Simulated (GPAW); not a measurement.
# CsPbBr3 (Pm-3m): changed settings of a GW run in GPAW

Aim: change inputs of a GW run on CsPbBr3 (Pm-3m) and see what moves.

Main program and level: GPAW 26.7.0; LDA and many-body steps on it, plane waves.

### 1. Starting point

It takes space group Pm-3m (No. 221, cubic). Conventional cell: a = 5.949 Å, b = 5.949 Å, c = 5.949 Å, α = 90.00°, β = 90.00°, γ = 90.00°. Nearest to Cs lie 12 Br at 4.21 Å. Pb has 6 Br at 2.97 Å nearest. Nearest to Br lie 2 Pb at 2.97 Å and 4 Cs at 4.21 Å. Farther neighbours and most contacts between anions are not listed.

Structure file:

```xyz
5
Lattice="5.9486 0.0000 0.0000 0.0000 5.9486 0.0000 0.0000 0.0000 5.9486" Properties=species:S:1:pos:R:3 pbc="T T T"
Cs    0.0000    0.0000    0.0000
Pb    2.9743    2.9743    2.9743
Br    2.9743    2.9743    0.0000
Br    2.9743    0.0000    2.9743
Br    0.0000    2.9743    2.9743
```

The cell and positions are those that the Materials Project relaxed with its own functionals (PBE, PBE+U or r2SCAN), kept fixed. Spin-orbit coupling is left out unless a step names it.

### 2. Base

This step: GPAW 26.7.0; G0W0 on LDA, plane waves, PAW.

Now the one-shot GW correction: screening in the RPA, then the self-energy of the levels asked for.

The input, run.py:

```python
import json
import numpy as np
from gpaw.mpi import world
from gpaw.response.g0w0 import G0W0

gw = G0W0('full.gpw',
    filename='gw',
    kpts=[0, 9],
    bands=(20, 24),
    ecut=48,
    nbands=158,
    integrate_gamma='WS',
    ppa=True)
gw.calculate()
res = {mode: {k: v for k, v in r.items() if k != 'sigma_eskwn'}
       for mode, r in gw.all_results.items()}

if world.rank == 0:
    with open('result.json', 'w') as f:
        json.dump(res, f, default=lambda x: x.tolist())
```

Started as:

```
$ mpirun -n 4 gpaw python run.py
```

Numbers of over 12 decimals in the logs are rounded to 6 here.

Output:

```text
Using integrator: PointIntegrator
FrequencyGridDescriptor(from 0.000+0.000j to 0.000+27.211j eV, 2 points)
Nonperiodic BCs:  [False False False]
Using integrator: PointIntegrator
FrequencyGridDescriptor(from 0.000+0.000j to 0.000+27.211j eV, 2 points)
Nonperiodic BCs:  [False False False]
  ___  _ _ _
 |   || | | |
 | | || | | |
 |__ ||_____|
 |___|

BZ k-points: Symmetries present (total): 48

  [... matrices ...]
64 k-points: 4 x 4 x 4 Monkhorst-Pack grid + [1/8,1/8,1/8]
10 k-points in the irreducible part of the Brillouin zone
       k-points in crystal coordinates                weights
   0:     0.00000000    0.00000000    0.00000000          1/64
   1:     0.25000000    0.00000000    0.00000000          6/64
   2:     0.25000000    0.25000000    0.00000000         12/64
   3:     0.25000000    0.25000000    0.25000000          8/64
   4:     0.50000000    0.00000000    0.00000000          3/64
   5:     0.50000000    0.25000000    0.00000000         12/64
   6:     0.50000000    0.25000000    0.25000000         12/64
   7:     0.50000000    0.50000000    0.00000000          3/64
   8:     0.50000000    0.50000000    0.25000000          6/64
   9:     0.50000000    0.50000000    0.50000000          1/64

Distributing spins, k-points and bands (1 x 2 x 4) over 4 processes
Number of blocks: 1

Quasi particle states:
k-points (IBZ indices): [0, 9]
Band range: (20, 24)
  [... matrices ...]
Computational parameters:
Plane wave cut-off: 48 eV
Number of bands: 158
Coulomb cutoff: None
Broadening: 0.1 eV

fxc modes: GW
Kernel: RPA
Using Godby-Needs plasmon-pole approximation:
  Fitting energy: i*E0, E0 = 1.000 Hartree
Summing all q:

Calculating screened Coulomb potential
No Coulomb truncation
FrequencyGridDescriptor(from 0.000+0.000j to 0.000+27.211j eV, 2 points)
Removing empty qpoint cache files...

Calculating chi0 body with:
    Ground state adapter containing:
    Number of spins: 1
    Number of kpoints: 64
    Number of irreducible kpoints: 10
    Number of completely occupied states: 22
    Number of partially occupied states: 22
    Occupied states memory: 9.063720703125 M / cpu

    Linear response parametrization:
    q_c: [0.0, 0.0, 0.0]
    Number of frequency points: 2
    Planewave cutoff: 48.0
    Number of bands: 158
    Number of planewaves: 171
    Broadening (eta): 1e-06
    comm.size: 4
    kncomm.size: 4
    blockcomm.size: 1

    Memory estimate of potentially large arrays:
        chi0_wGG: 0.892365 M / cpu
Integrating chi0 body.

Symmetries of q_c:
    Direct symmetries (Uq -> q): 48
    Indirect symmetries (TUq -> q): 0
In total 48 allowed symmetries.

  [... matrices ...]
10 groups of equivalent kpoints. 84.375% reduction.

Integral kind: response function
Integrating chi0 head and wings.

Symmetries of q_c:
    Direct symmetries (Uq -> q): 48
    Indirect symmetries (TUq -> q): 0
In total 48 allowed symmetries.

  [... matrices ...]
10 groups of equivalent kpoints. 84.375% reduction.

Integral kind: response function wings

Calculating chi0 body with:
    Ground state adapter containing:
    Number of spins: 1
    Number of kpoints: 64
    Number of irreducible kpoints: 10
    Number of completely occupied states: 22
    Number of partially occupied states: 22
    Occupied states memory: 9.063720703125 M / cpu

[... the further q-points ...]

Results:
f:      Occupation numbers
eps:     KS-eigenvalues [eV]
vxc:     KS vxc [eV]
exx:     Exact exchange [eV]
sigma:   Self-energies [eV]
dsigma:  Self-energy derivatives
Z:       Renormalization factors
qp:      QP-energies [eV]

k-point 0 (0): (0.000, 0.000, 0.000)                GW
band       f     eps     vxc     exx   sigma  dsigma       Z      qp
                                                                   GW
  20   1.000   0.044 -15.612 -19.179   2.804  -0.267   0.789  -0.558
  21   1.000   0.044 -15.612 -19.179   2.804  -0.267   0.789  -0.558
  22   0.000   4.667  -7.661  -3.651  -3.075  -0.178   0.849   5.461
  23   0.000   5.937  -7.280  -3.214  -3.025  -0.176   0.851   6.823

k-point 1 (9): (0.500, 0.500, 0.500)                GW
band       f     eps     vxc     exx   sigma  dsigma       Z      qp
                                                                   GW
  20   1.000   0.411 -15.974 -19.522   2.799  -0.265   0.791  -0.180
  21   1.000   1.810 -17.890 -19.022   1.420  -0.235   0.810   2.043
  22   0.000   3.291 -12.054  -8.085  -2.723  -0.216   0.823   4.316
  23   0.000   3.291 -12.054  -8.085  -2.723  -0.216   0.823   4.316
```

The job ended after 76 s (4 MPI ranks of AMD EPYC 9R14 (Zen 4), shared host; peak memory 2.7 GiB; 5 min of CPU time).

This step gave:

* G0W0 gap on the points computed: 2.273 eV
* least direct G0W0 gap on the computed points: 2.273 eV
* Z at the valence top: 0.8096
* Z at the conduction bottom: 0.8225
* starting gap on the mesh: 1.482 eV
* k of the valence top: 0.5, 0.5, 0.5
* k of the conduction bottom: 0.5, 0.5, 0.5

The gap on the mesh goes from 1.48 eV to 2.27 eV, a correction of +0.79 eV.

### 3. Point outside the list

run.py: that of step 2 with these lines changed.

```diff
@@ -7,6 +7,6 @@
     filename='gw',
-    kpts=[0, 9],
+    kpts=[15],
     bands=(20, 24),
-    ecut=48,
-    nbands=158,
+    ecut=64,
+    nbands=244,
     integrate_gamma='WS',
```

Started as:

```
$ mpirun -n 4 gpaw python run.py
```

Output:

```text
Using integrator: PointIntegrator
FrequencyGridDescriptor(from 0.000+0.000j to 0.000+27.211j eV, 2 points)
Nonperiodic BCs:  [False False False]
Using integrator: PointIntegrator
FrequencyGridDescriptor(from 0.000+0.000j to 0.000+27.211j eV, 2 points)
Nonperiodic BCs:  [False False False]
  ___  _ _ _
 |   || | | |
 | | || | | |
 |__ ||_____|
 |___|

--- the script ended with ---
IndexError: index 15 is out of bounds for axis 0 with size 10
```

Run time: 13 s. Hardware: 4 MPI ranks; peak memory 0.68 GiB.

The run stopped with an error after 13 s.

The program's words: IndexError: index 15 is out of bounds for axis 0 with size 10

The fault put into this input: point outside the list.

### 4. The runs together

Times are wall times on 4 MPI ranks of AMD EPYC 9R14 (Zen 4), shared host, good to a factor of about two.

```csv
run,mesh,bands,screening cutoff (eV),DFT gap (eV),gap on the mesh (eV),direct (eV),time
base,4×4×4,158,48,1.482,2.273,2.273,76 s
```

### 5. Outcome

```yaml
base: 2.273 eV
known_limits: not at the basis limit; no spin-orbit coupling
```

What this shows: Bands and cutoff are finite, so the gap is not at the basis limit. The miss can reach some tenths of an eV and take either sign; the mesh is an error of its own. These stock PAW sets were not made for GW; the filled d or f shell of Br lies in the frozen core, which bears on start and correction. In the G0W0 run levels were corrected at 2 k points alone, so a gap called «on the mesh» is the least over those, and an edge elsewhere would be missed. Where an edge is built on 6p states of lead, bismuth or thallium, scalar-relativistic gaps usually stand too wide, by a few tenths to over one eV. This is the ideal cubic cell; many perovskites, halides above all, are cubic only on average, and local tilts or off-centring can widen the gap. The many-body steps are scalar-relativistic: spin-orbit coupling is not in them.

[Paths, hosts, dates, memory and timing lines, banners, echoed tables and standing remarks are left out of the program output.]

[Logs are printed without paths, hosts, clocks, repeated set-up lines and the standing remarks that a program may print on its own settings, such as how far it seeks lower states.]

[Runs of the session that timed out or met a known fault of the program may be left out.]

[Hosts, paths, dates, database ids (printed as entryN), source tags and the programs' standing remarks are cut or masked in the printed files.]
